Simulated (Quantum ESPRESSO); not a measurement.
# SrMn2As2: parallel and opposed starts

Wanted: the moments of SrMn2As2 and the energy of each order that was tried.

Main program and level: Quantum ESPRESSO 7.5; PBE; plane waves with GBRV 1.5 PBE potentials, no spin-orbit coupling.

**Measured values to reproduce.**

“Incommensurate and commensurate antiferromagnetic states in CaMn2As2 and SrMn2As2 revealed by 75As NMR” (2021, arxiv:2112.00836) quotes from earlier work for SrMn2As2, trigonal CaAl2Si2-type (single crystal, earlier work, 5 K): moment (ordered moment per Mn, collinear Neel AFM, in ab plane) 3.6 μB [literature value cited from earlier neutron diffraction work].

This is a report of a sequence of runs, with most program output left out.

**1. The structure**

It takes space group P-3m1 (No. 164, trigonal). Conventional cell: a = 4.076 Å, b = 4.076 Å, c = 7.351 Å, α = 90.00°, β = 90.00°, γ = 120.00°. Sr has 6 As at 3.14 Å nearest. Mn has 4 As at 2.43 to 2.48 Å nearest. Nearest to As lie 4 Mn at 2.43 to 2.48 Å and 3 Sr at 3.14 Å. Farther neighbours are not listed.

The cell comes from Materials Project 2023-11-01, a database of computed structures, and need not be the stable phase.

**2. Run 1, typed as ferro ++**

The signs are those of the starting moments on the seeded atoms, the atoms that are given a moment.

Contents of pw.in:

```
&CONTROL
  calculation = 'scf'
  prefix = 'pwscf'
  outdir = './tmp'
  pseudo_dir = './pseudo'
  disk_io = 'nowf'
  tprnfor = .true.
  tstress = .true.
/
&SYSTEM
  ibrav = 0
  celldm(1) = 8
  nat = 5
  ntyp = 3
  ecutwfc = 40
  ecutrho = 280
  nbnd = 38
  occupations = 'smearing'
  smearing = 'fd'
  degauss = 0.00734986
  nspin = 2
  starting_magnetization(1) = 0
  starting_magnetization(2) = 0.2333
  starting_magnetization(3) = 0
/
&ELECTRONS
  conv_thr = 1d-08
  electron_maxstep = 150
  mixing_beta = 0.3
/
ATOMIC_SPECIES
Sr     87.6200 sr_pbe_v1.uspp.F.UPF
Mn     54.9380 mn_pbe_v1.5.uspp.F.UPF
As     74.9216 as_pbe_v1.uspp.F.UPF
CELL_PARAMETERS alat
   0.9628886845732    0.0000000000000    0.0000000000000
  -0.4814443422984    0.8338860618582    0.0000000000000
   0.0000000000000    0.0000000000000    1.7365324055280
ATOMIC_POSITIONS crystal
Sr      0.0000000000    0.0000000000    0.0000000000
Mn      0.6666666700    0.3333333300    0.3876830000
Mn      0.3333333300    0.6666666700    0.6123170000
As      0.6666666700    0.3333333300    0.7179570000
As      0.3333333300    0.6666666700    0.2820430000
K_POINTS automatic
8 8 4 0 0 0
```

Started as:

```
$ OMP_NUM_THREADS=1 mpirun -n 4 pw.x -nk 4 -in pw.in > pw.out
```

Wall time 63 s (4 MPI ranks of Arm Neoverse V1, shared host); peak memory 0.65 GiB; 4.2 min of CPU time.

Spin moment in the atom's sphere by atom:

| atom | spin moment in the atom's sphere (μB) |
| --- | --- |
| Sr1 | 0.01 |
| Mn2 | 2.80 |
| Mn3 | 2.80 |
| As4 | -0.09 |
| As5 | -0.09 |

This step gave:

| Quantity | Value |
| --- | --- |
| smearing term TS | 0.1548 eV |
| pressure | 0.1894 GPa |
| magnetization | 5.924 μB |
| absolute magnetization | 6.527 μB |
| final state | ferromagnetic |

Spin density in the ac plane at fractional y = 0.333, with atoms of Mn and As within 0.2 Å of it.

Ten even steps from '0' (-0.1 e/Å³) to '9' (4.4 e/Å³), each cell a mean:
```
00000000000000
00000000000000
00000000000000
00000000000000
00000000000000
00000000000000
00000000000000
00000000000000
00000000000000
00000000000000
00000000000000
00000000000000
00000000121000
00000001474100
00000002898200
00000001474100
00000000121000
00000000000000
00000000000000
00000000000000
00000000000000
00000000000000
00000000000000
00000000000000
```
Columns run along a (4.1 Å), rows up along c (7.4 Å). Atoms in or near the plane, at fractional coordinates: Mn at (0.67, 0.39), As at (0.67, 0.72).

Valence density in the ac plane at fractional y = 0.333, with atoms of Mn and As within 0.2 Å of it. It is the smooth field of the valence electrons, not physical close to the nuclei.

Ten steps, logarithmic in the rise over the least value, from '0' (0 e/Å³) to '9' (17 e/Å³), each cell a mean:
```
01110000000000
00100000000000
00000011111110
00000112222211
00000122323221
10001222121221
11011222363222
11111222131222
11111123222321
11111122332221
10001112222211
00000112232211
00000123565321
11011136999621
11111137999731
11111136999631
11111123666321
11111112222111
11111111111111
11111000000000
00100000000000
00100000000000
01110000000000
01110000000000
```
Columns run along a (4.1 Å), rows up along c (7.4 Å). Atoms in or near the plane, at fractional coordinates: Mn at (0.67, 0.39), As at (0.67, 0.72).

**3. Start 2: antiferro +−**

Edit pw.in of step 2 so:

```diff
@@ -13,6 +13,6 @@
   nat = 5
-  ntyp = 3
+  ntyp = 4
   ecutwfc = 40
   ecutrho = 280
-  nbnd = 38
+  nbnd = 34
   occupations = 'smearing'
@@ -23,3 +23,4 @@
   starting_magnetization(2) = 0.2333
-  starting_magnetization(3) = 0
+  starting_magnetization(3) = -0.2333
+  starting_magnetization(4) = 0
 /
@@ -32,3 +33,4 @@
 Sr     87.6200 sr_pbe_v1.uspp.F.UPF
-Mn     54.9380 mn_pbe_v1.5.uspp.F.UPF
+Mn1    54.9380 mn_pbe_v1.5.uspp.F.UPF
+Mn2    54.9380 mn_pbe_v1.5.uspp.F.UPF
 As     74.9216 as_pbe_v1.uspp.F.UPF
@@ -40,4 +42,4 @@
 Sr      0.0000000000    0.0000000000    0.0000000000
-Mn      0.6666666700    0.3333333300    0.3876830000
-Mn      0.3333333300    0.6666666700    0.6123170000
+Mn1     0.6666666700    0.3333333300    0.3876830000
+Mn2     0.3333333300    0.6666666700    0.6123170000
 As      0.6666666700    0.3333333300    0.7179570000
```

Wall time 61 s (4 MPI ranks); peak memory 0.63 GiB.

Spin moment in the atom's sphere by atom:

| atom | spin moment in the atom's sphere (μB) |
| --- | --- |
| Sr1 | 0.00 |
| Mn2 | 3.33 |
| Mn3 | -3.33 |
| As4 | 0.02 |
| As5 | -0.02 |

Read from the output:

| Property | Result |
| --- | --- |
| smearing term TS | 0.07132 eV |
| pressure | 3.690 GPa |
| magnetization | 0 μB |
| absolute magnetization | 7.696 μB |
| final state | antiferromagnetic |

Spin density in the ac plane at fractional y = 0.333, with atoms of Mn and As within 0.2 Å of it.

Ten even steps from '0' (-0.1 e/Å³) to '9' (5.2 e/Å³), each cell a mean:
```
00000000000000
00000000000000
00000000000000
00000000000000
00000000000000
00000000000000
00000000000000
00000000000000
00000000000000
00000000000000
00000000000000
00000000000000
00000000111000
00000001474100
00000002797200
00000001464100
00000000111000
00000000000000
00000000000000
00000000000000
00000000000000
00000000000000
00000000000000
00000000000000
```
Columns run along a (4.1 Å), rows up along c (7.4 Å). Atoms in or near the plane, at fractional coordinates: Mn at (0.67, 0.39), As at (0.67, 0.72).

Valence density in the ac plane at fractional y = 0.333, with atoms of Mn and As within 0.2 Å of it. It is the smooth field of the valence electrons, not physical close to the nuclei.

Ten steps, logarithmic in the rise over the least value, from '0' (0 e/Å³) to '9' (17 e/Å³), each cell a mean:
```
01110000000000
00100000000000
00000011111110
00000112222211
00000122323221
10001222121222
11011222363222
11111222131222
11111123222321
11111122333221
10001112222211
00000112333211
00000123565321
11011126999621
11111137999731
11111136999631
11111123676321
11111111232111
11111111111111
11111000000000
01110000000000
00100000000000
01110000000000
01110000000000
```
Columns run along a (4.1 Å), rows up along c (7.4 Å). Atoms in or near the plane, at fractional coordinates: Mn at (0.67, 0.39), As at (0.67, 0.72).

**4. Start 3: no spin polarisation**

Edit pw.in of step 3 so:

```diff
@@ -13,3 +13,3 @@
   nat = 5
-  ntyp = 4
+  ntyp = 3
   ecutwfc = 40
@@ -20,7 +20,2 @@
   degauss = 0.00734986
-  nspin = 2
-  starting_magnetization(1) = 0
-  starting_magnetization(2) = 0.2333
-  starting_magnetization(3) = -0.2333
-  starting_magnetization(4) = 0
 /
@@ -33,4 +28,3 @@
 Sr     87.6200 sr_pbe_v1.uspp.F.UPF
-Mn1    54.9380 mn_pbe_v1.5.uspp.F.UPF
-Mn2    54.9380 mn_pbe_v1.5.uspp.F.UPF
+Mn     54.9380 mn_pbe_v1.5.uspp.F.UPF
 As     74.9216 as_pbe_v1.uspp.F.UPF
@@ -42,4 +36,4 @@
 Sr      0.0000000000    0.0000000000    0.0000000000
-Mn1     0.6666666700    0.3333333300    0.3876830000
-Mn2     0.3333333300    0.6666666700    0.6123170000
+Mn      0.6666666700    0.3333333300    0.3876830000
+Mn      0.3333333300    0.6666666700    0.6123170000
 As      0.6666666700    0.3333333300    0.7179570000
```

Elapsed: 29 s, on 4 MPI ranks; peak memory 0.49 GiB.

Numbers from this step:

```yaml
smearing_term_ts: 0.2853 eV
pressure: -7.265 GPa
final_state: non-magnetic (no spin polarisation)
```

**5. An input with a fault**

As a test, an input with a fault in it is run.

Edit pw.in of step 4 so:

```diff
@@ -11,3 +11,2 @@
   ibrav = 0
-  celldm(1) = 8
   nat = 5
@@ -16,3 +15,3 @@
   ecutrho = 280
-  nbnd = 34
+  nbnd = 36
   occupations = 'smearing'
@@ -20,2 +19,7 @@
   degauss = 0.00734986
+  nspin = 2
+  starting_magnetization(1) = 0
+  starting_magnetization(2) = 0.2333
+  starting_magnetization(3) = 0
+  tot_charge = 4
 /
@@ -23,3 +27,3 @@
   conv_thr = 1d-08
-  electron_maxstep = 150
+  electron_maxstep = 60
   mixing_beta = 0.3
@@ -30,6 +34,6 @@
 As     74.9216 as_pbe_v1.uspp.F.UPF
-CELL_PARAMETERS alat
-   0.9628886845732    0.0000000000000    0.0000000000000
-  -0.4814443422984    0.8338860618582    0.0000000000000
-   0.0000000000000    0.0000000000000    1.7365324055280
+CELL_PARAMETERS angstrom
+   4.0763099881    0.0000000000    0.0000000000
+  -2.0381549941    3.5301880034    0.0000000000
+   0.0000000000    0.0000000000    7.3514670000
 ATOMIC_POSITIONS crystal
```

The job ended after 67 s (4 MPI ranks; peak memory 0.64 GiB).

The run converged, but its input is faulty, so its numbers are not to be trusted.

The fault in the input: a charge that the cell can't hold.

Side by side:

| quantity | this run | same start on sound input | difference |
| --- | --- | --- | --- |
| largest moment (μB) | 3.4258 | 2.7990 | 0.627 |
| magnetization (μB) | 6.001 | 5.924 | 0.0770 |
| absolute magnetization (μB) | 8.653 | 6.527 | 2.13 |

The two runs differ clearly in the absolute magnetization: 8.65 μB against 6.53 μB.

**6. Ranking**

An order is kept where moments of 0.15 μB or more survive with the typed signs; meshes match where a doubled cell samples the same k points as the first cell.

Orders:

| start | final state | typed order kept | energy over the lowest (meV a seeded atom) | largest site moment (μB) | net moment (μB a cell of the first run) | mesh matched | CPU time (s) |
| --- | --- | --- | --- | --- | --- | --- | --- |
| ferro ++ | ferromagnetic | yes | 264.2 | 2.799 | 5.924 | yes | 250.6 |
| antiferro +- | antiferromagnetic | yes | 0 | 3.329 | 0 | yes | 244.6 |
| no spin polarisation | non-magnetic | - | 821.5 | 0 | 0 | yes | 115.3 |

**7. The lowest state again, with its states saved**

Contents of pw.in:

```
&CONTROL
  calculation = 'scf'
  prefix = 'pwscf'
  outdir = './tmp'
  pseudo_dir = './pseudo'
  disk_io = 'low'
  tprnfor = .true.
  tstress = .true.
/
&SYSTEM
  ibrav = 0
  celldm(1) = 8
  nat = 5
  ntyp = 4
  ecutwfc = 40
  ecutrho = 280
  nbnd = 38
  occupations = 'smearing'
  smearing = 'fd'
  degauss = 0.00734986
  nspin = 2
  starting_magnetization(1) = 0
  starting_magnetization(2) = 0.2333
  starting_magnetization(3) = -0.2333
  starting_magnetization(4) = 0
/
&ELECTRONS
  conv_thr = 1d-08
  electron_maxstep = 150
  mixing_beta = 0.3
/
ATOMIC_SPECIES
Sr     87.6200 sr_pbe_v1.uspp.F.UPF
Mn1    54.9380 mn_pbe_v1.5.uspp.F.UPF
Mn2    54.9380 mn_pbe_v1.5.uspp.F.UPF
As     74.9216 as_pbe_v1.uspp.F.UPF
CELL_PARAMETERS alat
   0.9628886845732    0.0000000000000    0.0000000000000
  -0.4814443422984    0.8338860618582    0.0000000000000
   0.0000000000000    0.0000000000000    1.7365324055280
ATOMIC_POSITIONS crystal
Sr      0.0000000000    0.0000000000    0.0000000000
Mn1     0.6666666700    0.3333333300    0.3876830000
Mn2     0.3333333300    0.6666666700    0.6123170000
As      0.6666666700    0.3333333300    0.7179570000
As      0.3333333300    0.6666666700    0.2820430000
K_POINTS automatic
8 8 4 0 0 0
```

Run time: 64 s. Hardware: 4 MPI ranks; peak memory 0.66 GiB; 4.3 min of CPU time.

This step gave:

| Quantity | Value |
| --- | --- |
| smearing term TS | 0.07132 eV |
| pressure | 3.689 GPa |
| magnetization | 0 μB |
| absolute magnetization | 7.696 μB |
| final state | antiferromagnetic |
| largest moment | 3.329 μB |

**8. Another way to count moments**

projwfc.x projects the saved states on orthogonalised atomic orbitals of the pseudopotential files.

Wall time 2.9 s (4 MPI ranks); peak memory 0.29 GiB.

| atom | moment in the sphere (μB) | Löwdin moment (μB) | Löwdin charge (e) |
| --- | --- | --- | --- |
| Sr1 | 0.000 | 0.000 | 10.269 |
| Mn2 | 3.329 | 3.828 | 15.208 |
| Mn3 | -3.329 | -3.828 | 15.208 |
| As4 | 0.018 | 0.066 | 4.620 |
| As5 | -0.018 | -0.066 | 4.620 |

**9. What came out**

| Quantity | Value |
| --- | --- |
| lowest state found | antiferromagnetic (from antiferro +-) |
| largest site moment | 3.33 μB |
| next state with moments | ferromagnetic, 264 meV a seeded atom higher |
| state without moments | 821 meV a seeded atom higher |

What this shows: The largest moment reads 3.33 μB in the sphere and 3.83 μB by Löwdin projection; a site moment hangs on how space is shared out. This is the lowest of 3 collinear or spinless starts, no proof of the ground state. A computed site moment is spin alone and hangs on the region that is counted: the program's spheres do not touch and miss the tail of the moment. Measured moments hold any orbital part as well, and belong to the order of the sample, which need not be the order of this run. Energies are free energies at an electronic temperature of 1160 K, which lowers moments and differences where the moments are itinerant.

Calculation against experiment:

| quantity | measured | in the sphere | Löwdin |
| --- | --- | --- | --- |
| moment (Mn) (μB) | 3.6 | 3.33 (-7.5 %) | 3.83 (+6.3 %) |

Measured values from arxiv:2112.00836 (2021).

**Verdict.** For the moment, of the levels listed nearest comes Löwdin (+6.3 %) and farthest in the sphere (-7.5 %). No cell relaxation is part of this session.

[Logs and program files are shortened in this print: banners, set-up blocks, solver, clock and traceback lines can be left out without a mark of their own.]

[Logs are printed without paths, hosts, clocks, repeated set-up lines and the standing remarks that a program may print on its own settings, such as how far it seeks lower states.]

[Hosts, paths, dates, database ids (printed as entryN), source tags and the programs' standing remarks are cut or masked in the printed files.]

[Where a cell is said to come from a database of computed structures, the database is the Materials Project.]
